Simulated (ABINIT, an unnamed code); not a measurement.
## A GW run on PbBrCl (P4/nmm) in ABINIT, with inputs changed

What do changed inputs do to GW on PbBrCl (P4/nmm)?

Method: LDA and many-body steps on it, plane waves, in ABINIT 10.8.3.

### 1. Starting point

The structure is tetragonal, space group P4/nmm (No. 129). The conventional cell has a = 4.703 Å, b = 4.703 Å, c = 7.902 Å, α = 90.00°, β = 90.00°, γ = 90.00°. Pb has 4 Cl at 2.99 Å and 5 Br at 3.18 to 3.48 Å nearest. Nearest to Br lie 5 Pb at 3.18 to 3.48 Å. Cl has 4 Pb at 2.99 Å nearest. Farther neighbours and most contacts between anions are not listed.

The cell and positions are those that the Materials Project relaxed with its own functionals (PBE, PBE+U or r2SCAN), kept fixed. Spin-orbit coupling is left out unless a step names it.

### 2. Screening, 2×2×1 mesh, 161 bands, screening to 114.3 eV

This step: ABINIT 10.8.3; RPA screening on LDA, plane waves, norm-conserving pseudopotentials.

The RPA dielectric matrix is built and inverted for each q.

run.abi

```
acell 3*1.0 Angstrom
rprim 
  4.703055000000 0.000000000000 0.000000000000
  0.000000000000 4.703055000000 0.000000000000
  0.000000000000 0.000000000000 7.902407000000
ntypat 3
znucl 82 35 17
natom 6
typat 1 1 2 2 3 3
xred 
  0.500000000000 0.000000000000 0.766938000000
  0.000000000000 0.500000000000 0.233062000000
  0.000000000000 0.500000000000 0.635174000000
  0.500000000000 0.000000000000 0.364826000000
  0.000000000000 0.000000000000 0.000000000000
  0.500000000000 0.500000000000 0.000000000000
pp_dirpath "pseudos"
pseudos "Pb.upf, Br.upf, Cl.upf"
ecut 34
ngkpt 2 2 1
nshiftk 1
shiftk 0 0 0
kptopt 1
chksymbreak 0
istwfk *1
occopt 1
irdwfk 1
optdriver 3
nband 161
ecuteps 4.2
inclvkb 2
awtr 1
symchi 1
indata_prefix "in"
outdata_prefix "out"
tmpdata_prefix "tmp"
```

Command:

```sh
OMP_NUM_THREADS=1 mpirun -n 4 abinit run.abi > log
```

Log:

```text
.Version 10.8.3 of ABINIT. v10.8.2 released Aug 2026.

 Symmetries : space group P4/n m m (#129); Bravais tP (primitive tetrag.)
[... echo of the input left out ...]
== DATASET  1 ==================================================================
-   mpi_nproc: 4, omp_nthreads: 1 (-1 if OMP is not activated)

--- !DatasetInfo
iteration_state: {dtset: 1, }
dimensions: {natom: 6, nkpt: 3, mband: 161, nsppol: 1, nspinor: 1, nspden: 1, mpw: 11227, }
cutoff_energies: {ecut:  34.0, pawecutdg:  -1.0, }
electrons: {nelect:   9.20000000E+01, charge:   0.00000000E+00, occopt:   1.00000000E+00, tsmear:   1.00000000E-02, }

 SCREENING: Calculation of the susceptibility and dielectric matrices

 Based on a program developped by R.W. Godby, V. Olevano, G. Onida, and L. Reining.
 Incorporated in ABINIT by V. Olevano, G.-M. Rignanese, and M. Torrent.
.Using double precision arithmetic ; gwpc =  8

[... cell and pseudopotentials left out ...]
--------------------------------------------------------------------------------

 ==== K-mesh for the wavefunctions ====
 Number of points in the irreducible wedge :     3
[... list of points left out ...]
 Together with 16 symmetry operations and time-reversal symmetry
 yields     4 points in the full Brillouin Zone.

 ==== Q-mesh for the screening function ====
 Number of points in the irreducible wedge :     3
[... list of points left out ...]
 Together with 16 symmetry operations and time-reversal symmetry
 yields     4 points in the full Brillouin Zone.

 setmesh: FFT mesh size selected  =    32x   32x   54
          total number of points  =        55296

 vcoul_init : cutoff-mode = AUXILIARY_FUNCTION
 q-points for optical limit:   1
     1)      0.000010    0.000020    0.000030

- screening: taking advantage of time-reversal symmetry
- Maximum band index for partially occupied states nbvw = 46
- Remaining bands to be divided among processors   nbcw = 115
- Number of bands treated by each node ~28

 Number of electrons calculated from density =   92.0000; Expected =   92.0000
 average of density, n =  0.077996
 r_s =    1.4519
 omega_plasma =   26.9396 [eV]

 calculating chi0 at frequencies [eV] :
  1    0.000000E+00    0.000000E+00
  2    0.000000E+00    2.693962E+01

--------------------------------------------------------------------------------
  q-point number  1        q = ( 0.000000, 0.000000, 0.000000) [r.l.u.]
--------------------------------------------------------------------------------
[... chi0 elements left out ...]
 For q-point:  0.000010 0.000020 0.000030
  dielectric constant =   5.9107
  dielectric constant without local fields =   6.8124

  Average fulfillment of the sum rule on Im[epsilon] for q-point    1 :     48.94  [%]
[... wings left out ...]
  q-point number  2        q = ( 0.500000, 0.000000, 0.000000) [r.l.u.]
--------------------------------------------------------------------------------
[... chi0 elements left out ...]
  Average fulfillment of the sum rule on Im[epsilon] for q-point    2 :     52.21  [%]

 [... 1 further q-points ...]
```

Run time: 1.9 min. Hardware: 4 MPI ranks of Intel Xeon Platinum 8259CL at 2.50GHz (Skylake/Cascade Lake), shared host; peak memory 1.5 GiB; 7.7 min of CPU time.

This step gave:

| Quantity | Value |
| --- | --- |
| ε∞ with local fields, on this mesh, along the program's q direction | 5.911 |
| the same without local fields | 6.812 |
| plasma frequency | 26.94 eV |
| plane waves in the screening matrix | 469 |

Local fields lower ε∞ by 13 %. On a Γ-centred mesh this coarse the value itself is usually too large, while a short band sum pulls it down.

### 3. Base

The self-energy is evaluated for the states that the input lists, and the levels follow from it, in one-shot runs by the linearised quasiparticle equation.

This step: G0W0 on LDA, plane waves, norm-conserving pseudopotentials.

run.abi, as its differences from that of step 2:

```diff
@@ -27,8 +27,19 @@
 irdwfk 1
-optdriver 3
+optdriver 4
 nband 161
+gwcalctyp 0
+ecutsigx 34
+symsigma 1
+nkptgw 3
+kptgw 
+  0.5000000000 0.5000000000 0.0000000000
+  0.5000000000 0.0000000000 0.0000000000
+  0.0000000000 0.0000000000 0.0000000000
+bdgw 
+  45 48
+  45 48
+  44 49
 ecuteps 4.2
-inclvkb 2
-awtr 1
-symchi 1
+irdscr 1
+ppmodel 1
 indata_prefix "in"
```

Log:

```text
.Version 10.8.3 of ABINIT. v10.8.2 released Aug 2026.

 Symmetries : space group P4/n m m (#129); Bravais tP (primitive tetrag.)
[... echo of the input left out ...]
== DATASET  1 ==================================================================
-   mpi_nproc: 4, omp_nthreads: 1 (-1 if OMP is not activated)

--- !DatasetInfo
iteration_state: {dtset: 1, }
dimensions: {natom: 6, nkpt: 3, mband: 161, nsppol: 1, nspinor: 1, nspden: 1, mpw: 11227, }
cutoff_energies: {ecut:  34.0, pawecutdg:  -1.0, }
electrons: {nelect:   9.20000000E+01, charge:   0.00000000E+00, occopt:   1.00000000E+00, tsmear:   1.00000000E-02, }

 SIGMA: Calculation of the GW corrections

 Based on a program developped by R.W. Godby, V. Olevano, G. Onida, and L. Reining.
 Incorporated in ABINIT by V. Olevano, G.-M. Rignanese, and M. Torrent.
.Using double precision arithmetic ; gwpc =  8

[... cell and pseudopotentials left out ...]
--------------------------------------------------------------------------------

 ==== K-mesh for the wavefunctions ====
 Number of points in the irreducible wedge :     3
[... list of points left out ...]
 Together with 16 symmetry operations and time-reversal symmetry
 yields     4 points in the full Brillouin Zone.

 ==== Q-mesh for screening function ====
 Number of points in the irreducible wedge :     3
[... list of points left out ...]
 Together with 16 symmetry operations and time-reversal symmetry
 yields     4 points in the full Brillouin Zone.

 vcoul_init : cutoff-mode = AUXILIARY_FUNCTION
 q-points for optical limit:   1
     1)      0.000010    0.000020    0.000030
 setmesh: FFT mesh size selected  =    48x   48x   80
          total number of points  =       184320

 Number of electrons calculated from density =   92.0000; Expected =   92.0000
 average of density, n =  0.077996
 r_s =    1.4519
 omega_plasma =   26.9396 [eV]

 === KS Band Gaps ===
  >>>> For spin  1
   Minimum direct gap =   3.7480 [eV], located at k-point      :   0.5000  0.0000  0.0000
   Fundamental gap    =   3.6374 [eV], Top of valence bands at :   0.5000  0.5000  0.0000
                                       Bottom of conduction at :   0.5000  0.0000  0.0000
 SIGMA fundamental parameters:
 PLASMON POLE MODEL  1
 number of plane-waves for SigmaX                11227
 number of plane-waves for SigmaC and W            469
 number of plane-waves for wavefunctions         11227
 number of bands                                   161
 number of independent spin polarizations            1
 number of spinorial components                      1
 number of k-points in IBZ                           3
 number of q-points in IBZ                           3
 number of symmetry operations                      16
 number of k-points in BZ                            4
 number of q-points in BZ                            4
 number of frequencies for dSigma/dE                 9
 frequency step for dSigma/dE [eV]                0.25
 number of omega for Sigma on real axis              0
 max omega for Sigma on real axis  [eV]           0.00
 zcut for avoiding poles [eV]                     0.10

 EPSILON^-1 parameters (SCR file):
 dimension of the eps^-1 matrix on file            469
 dimension of the eps^-1 matrix used               469
 number of plane-waves for wavefunctions         11227
 number of bands                                   161
 number of q-points in IBZ                           3
 number of frequencies                               2
 number of real frequencies                          1
 number of imag frequencies                          1

 matrix elements of self-energy operator (all in [eV])

 Perturbative Calculation

--- !SelfEnergy_ee
iteration_state: {dtset: 1, }
kpoint     : [   0.500,    0.500,    0.000, ]
spin       : 1
KS_gap     :    4.315
QP_gap     :    6.151
Delta_QP_KS:    1.835
data: !SigmaeeData |
     Band     E0 <VxcDFT>   SigX SigC(E0)      Z dSigC/dE  Sig(E)    E-E0       E
       45   2.474 -15.003 -19.261   3.158   0.789  -0.267 -15.872  -0.869   1.605
       46   2.474 -15.003 -19.261   3.158   0.789  -0.267 -15.872  -0.869   1.605
       47   6.790 -12.424  -8.155  -3.085   0.816  -0.226 -11.458   0.966   7.756
       48   6.790 -12.424  -8.155  -3.085   0.816  -0.226 -11.458   0.966   7.756

--- !SelfEnergy_ee
iteration_state: {dtset: 1, }
kpoint     : [   0.500,    0.000,    0.000, ]
spin       : 1
KS_gap     :    3.748
QP_gap     :    5.420
Delta_QP_KS:    1.672
data: !SigmaeeData |
     Band     E0 <VxcDFT>   SigX SigC(E0)      Z dSigC/dE  Sig(E)    E-E0       E
       45   2.364 -14.808 -18.880   3.105   0.787  -0.270 -15.570  -0.761   1.602
       46   2.364 -14.808 -18.880   3.105   0.787  -0.270 -15.570  -0.761   1.602
[...]
--- !SelfEnergy_ee
iteration_state: {dtset: 1, }
kpoint     : [   0.000,    0.000,    0.000, ]
spin       : 1
KS_gap     :    4.347
QP_gap     :    6.139
Delta_QP_KS:    1.791
data: !SigmaeeData |
     Band     E0 <VxcDFT>   SigX SigC(E0)      Z dSigC/dE  Sig(E)    E-E0       E
[...]
47   6.410 -11.912  -7.579  -3.164   0.819  -0.221 -10.955   0.957   7.368
       48   6.504 -12.003  -7.677  -3.063   0.816  -0.225 -10.973   1.031   7.535
       49   6.504 -12.003  -7.677  -3.063   0.816  -0.225 -10.973   1.031   7.535

 New Fermi energy :        1.599215E-01 Ha ,    4.351685E+00 eV

 === QP Band Gaps ===
  >>>> For spin  1
   Minimum direct gap =   5.4196 [eV], located at k-point      :   0.5000  0.0000  0.0000
   Fundamental gap    =   5.4166 [eV], Top of valence bands at :   0.5000  0.5000  0.0000
                                       Bottom of conduction at :   0.5000  0.0000  0.0000

== END DATASET(S) ==============================================================
================================================================================

 -outvars: echo values of variables after computation  --------
           etotal      0.0000000000E+00
            nband         161
             nkpt           3
          spgroup         129
 [... the other variables as echoed above ...]

 Calculation completed.
```

Wall time 44 s (4 MPI ranks); peak memory 1.3 GiB.

This step gave:

- G0W0 gap on the points computed: 5.417 eV
- starting gap on the mesh: 3.637 eV
- k of the valence top: 0.5, 0.5, 0
- k of the conduction bottom: 0.5, 0, 0
- Z at the valence top: 0.789
- Z at the conduction bottom: 0.816
- least direct G0W0 gap on the computed points: 5.42 eV

The gap on the mesh goes from 3.64 eV to 5.42 eV, a correction of +1.78 eV.

(Part 1 of 2 ends here.)

[Paths, hosts, dates, memory and timing lines, banners, echoed tables and standing remarks are left out of the program output.]

[Logs are printed without paths, hosts, clocks, repeated set-up lines and the standing remarks that a program may print on its own settings, such as how far it seeks lower states.]

[Runs of the session that timed out or met a known fault of the program may be left out.]

[Hosts, paths, dates, database ids (printed as entryN), source tags and the programs' standing remarks are cut or masked in the printed files.]

[G0W0 gaps are taken among the corrected bands and points alone; a level outside them can change the order at an edge.]

[Where the unnamed code stands beside ABINIT at settings called matched, ABINIT's density can come from a denser mesh and the files from another edition; pairs whose starting gaps differed by over 0.03 eV were left out, so agreement reads better than it is.]
